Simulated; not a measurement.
# Sc2Si2O7 (C2/m): Si_Sc, q = 0, part 3 of 3

Wanted: the geometry of Si_Sc at charge 0 in Sc2Si2O7 (C2/m), and the states that it brings. We take a cell of 88 host atoms with 1 Sc taken out and 1 Si put in.

Plane-wave PAW DFT, PBEsol; relaxation and single points of a defect supercell.

So far. Step 3 (Single point): Under PBEsol at the first k-point of a 2×2×2 shifted mesh, the highest filled state is spin up, spread over 5 of 88 atoms, and the lowest empty one, 1.04 eV above it, is spin down, spread over 6 of 88 atoms.

## Step 4: One more run at this charge

Level of this step: plane-wave DFT, PBE; single point of a neutral defect supercell on the structure relaxed with PBEsol, settings changed.

The same structure is run with another model, to see what that does to the forces and levels; the change is named below.

Input file q0_M1.try1/input.yaml:

```yaml
crystal:
  lattice:
    - [6.47940647, -8.4892219, -0.00147621]
    - [6.47940647, 8.4892219, -0.00147621]
    - [-2.05694992, 0.0, 9.16228642]
  atoms:
    - { symbol: Sc, position: [0.15505377, 0.34841684, 0.00234992] }
    - { symbol: Sc, position: [0.34306239, 0.1543857, -0.00166005] }
[... 1 atom line left out ...]
    - { symbol: Si, position: [0.39453673, 0.38320561, 0.29925032] }
    - { symbol: O, position: [0.46659931, 0.29069831, 0.39372017] }
[... 41 atom lines left out ...]
    - { symbol: Si, position: [0.60892036, 0.11548439, 0.206358] }
[... 4 atom lines left out ...]
    - { symbol: O, position: [0.83339112, 0.48464691, 0.38283087] }
[... 2 atom lines left out ...]
    - { symbol: O, position: [0.68454652, 0.20448771, 0.37165403] }
    - { symbol: Si, position: [0.63331479, 0.30659194, 0.49929261] }
    - { symbol: Sc, position: [0.84750438, 0.15562318, 0.50091803] }
    - { symbol: Si, position: [0.61476001, 0.11225641, 0.70476692] }
    - { symbol: Si, position: [0.88045729, 0.38661255, 0.79036223] }
[... 2 atom lines left out ...]
    - { symbol: O, position: [0.54269498, 0.19637705, 0.59643572] }
[... 2 atom lines left out ...]
    - { symbol: O, position: [0.78912552, 0.29946259, 0.63248262] }
[... 17 atom lines left out ...]
    - { symbol: O, position: [0.70994788, 0.54874963, 0.61584633] }
[... 4 atom lines left out ...]
    - { symbol: O, position: [0.69576035, 0.70183892, 0.86474939] }
  host:
    repeats: [2, 2, 2]
    atoms:
      - { symbol: Sc, position: [0.30955155, 0.69044845, 0.0] }
      - { symbol: Sc, position: [0.69044845, 0.30955155, 0.0] }
      # ... 9 more atoms of the perfect host
basis:
  ecutwfc: 420
  xc_grid: 2
hamiltonian:
  xc: pbe
kpoints:
  mp_grid: { grid: [1, 1, 1] }
magnetization:
  spin_polarized: true
  initial_magnetization: 1
  spin_locking: { lock_magnetization: hard }
scf:
  occupations: { method: fixed }
  max_iter: 100
output:
  forces: true
  eigenvalues: true
  charged_corrections:
    epsilon: [[3.73, 0.0, 0.05], [0.0, 3.63, 0.0], [0.05, 0.0, 3.43]]
    static_epsilon: [[12.14, 0.0, -0.56], [0.0, 10.01, 0.0], [-0.56, 0.0, 9.26]]
    defect_position: [0.654838, 0.345162, 0.5]
```

Command:

```bash
$ dft run input.yaml --threads 4 --pin off --max-ram 6594MiB --backend cpu --events-out ev --progress --plain --runs-dir out
```

Numbers of over 12 decimals in the logs are rounded to 6 here.

The program printed:

```text
[...]
Crystal: 88 atoms, lattice volume = 1007.894 Å³
Basis set: ecut = 420 eV, 19713 PW (Γ), exchange–correlation on 144×144×128 points (8 copies of the dense FFT grid, shifted against one another)
Bands: 373, of which v1, the nominal top of the filled ones, is band 285 counted from 1 (284 counted from 0)
Symmetry: 1 space group operations
[...]
k-points: 1
[...]
Starting moments: Σ|m| = 1 μB on 88 of 88 sites
[...]
SCF iter   1: F=—  HF=-74791.642307 eV  |F-HF|=—  |Δ(HF+E_count)|=         —  Δρ=4.71e-2 (↑4.71e-2 ↓4.69e-2)  dr2=1.32e2  dr2_m=7.32e-2  M=1.000 μB ∫|m|=1.027 μB  β_m=0.30  ethr=3.10e-3  ⟨swp⟩=4.0  Hψ=2526  notcnv=0  defer=146
[...]
SCF iter  14: F=-74754.814257 eV  HF=-74754.814257 eV  |F-HF|=2.04e-10  |Δ(HF+E_count)|=   2.08e-8  Δρ=4.24e-7 (↑4.24e-7 ↓3.70e-7)  dr2=6.03e-9  dr2_m=9.95e-11  M=1.000 μB ∫|m|=1.049 μB  ethr=6.39e-12  ⟨swp⟩=3.0  Hψ=1663  notcnv=0
SCF 1 converged in 14 iterations: F = -74754.814257 eV  dr2 = 6.03e-9
[...]
SCF converged after 14 iterations
[...]
Magnetization: 1.0000 μB (285.0000 up, 284.0000 down)
Absolute magnetization: 1.0512 μB (∫|ρ↑−ρ↓|, with the PAW one-centre terms)
[...]
Per-site moments (μB) at R_I (Å): [(0.00197996, 0.857368), (7.365131275323023e-5, 0.854847), (7.330705880301791e-5, 0.665022), [... 85 left out ...]
Free energy (F): -74754.814257 eV
[...]
Internal energy: -74754.814257 eV  (E = F + TS)
E sigma→0 (E₀):  -74754.814257 eV
Fermi energy:    9.091318 (↑ 9.091318, ↓ 6.251879) eV
[...]
--- Forces (eV/Å), atoms counted from 1 ---
  atom   1  Sc     0.00692717     0.07019749    -0.00351675
  atom   2  Sc     0.00316982    -0.07077616    -0.00531753
  [... 1 atom left out ...]
  atom   4  Si     0.03291865     0.00212162     0.00466996
  atom   5  O      0.02465707     0.01762692    -0.06538497
  [... 46 atoms left out ...]
  atom  52  O     -0.02223998    -0.02789325    -0.04917643
  [... 2 atoms left out ...]
  atom  55  O     -0.00929419     0.01156928    -0.06319837
  atom  56  Si     0.05834005     0.05260303    -0.00889558
  atom  57  Sc    -0.00015036    -0.04512306    -0.00574781
  [... 1 atom left out ...]
  atom  59  Si     0.03789566     0.01905238    -0.01027849
  [... 2 atoms left out ...]
  atom  62  O     -0.02523420     0.00956728     0.06637874
  [... 2 atoms left out ...]
  atom  65  O      0.07561987     0.02642259     0.06296336
  [... 17 atoms left out ...]
  atom  83  O     -0.06657284    -0.02582703     0.05106191
  [... 5 atoms left out ...]
  max |Σ_I F_I| component: 2.37e-5 eV/Å
--- Band table (eV) ---
[...]
```

Wall time 32 s (4 threads of Arm Neoverse V2, shared host); peak memory 2.2 GiB; 2.1 min of CPU time.

The run converged with other settings, drawn as a test and not checked for convergence; the results below rest on the first set.

What was changed: hamiltonian.xc = "pbe" (was "pbesol").

From the caveats of place-levels on the PBEsol run of this state at a 2×2×2 shifted mesh, each cut to its opening words:

- charge 0 (1 μB): its displacements don't fall off away from the defect: farther atoms stand 0.051 Å off the host's places

## Step 5: Results

| Item | Value |
| --- | --- |
| charge | 0 |
| total moment | 1.00 μB, locked in the input |
| energy gained in the first finished relaxation of this state as set up | 3.02 eV, from the randomly displaced start |
| largest displacement from the ideal sites | 0.49 Å |
| neighbours of Si56 | O 1.75, O 1.75, O 1.87, O 1.97, O 2.54, O 2.90 Å |
| move of Si56 off its site | 0.41 Å |
| highest filled state at the first k-point | spin up, spread over 5 of 88 atoms |
| lowest empty state at the first k-point | 1.04 eV above it, spin down, spread over 6 of 88 atoms |
| largest contact hyperfine coupling | -2134 MHz (29Si, Si56) |

In words: At charge 0 the cell relaxes by 3.02 eV from its start (a figure that depends in part on that start) in its first finished relaxation; after the last one (PBEsol) atoms stand up to 0.49 Å from the ideal sites; at the first k-point the highest filled state is spread over 5 of 88 atoms and the lowest empty one lies 1.04 eV above it. place-levels (PBEsol) holds charge 0 at 1 μB, and puts (+1/0) at 4.39 eV above the valence top, with a gap of 4.43 eV. The energy fell by 3.019 eV from the randomly displaced start; against the sites as typed, O31 ends farthest off, by 0.49 Å, once the mean shift is taken out. Limits: PBEsol makes the gap too small and tends to spread out bound carriers.

[Logs are printed without paths, hosts, clocks, repeated set-up lines and the standing remarks that a program may print on its own settings, such as how far it seeks lower states.]

[Hosts, paths, dates, database ids (printed as entryN), source tags and the programs' standing remarks are cut or masked in the printed files.]

[A defect's name tells the site on which it was built; relaxed atoms can leave that site.]

[For some hosts the program warned that the k-mesh of the response run may be too coarse for force constants and the static dielectric constant; such warnings are not shown here.]
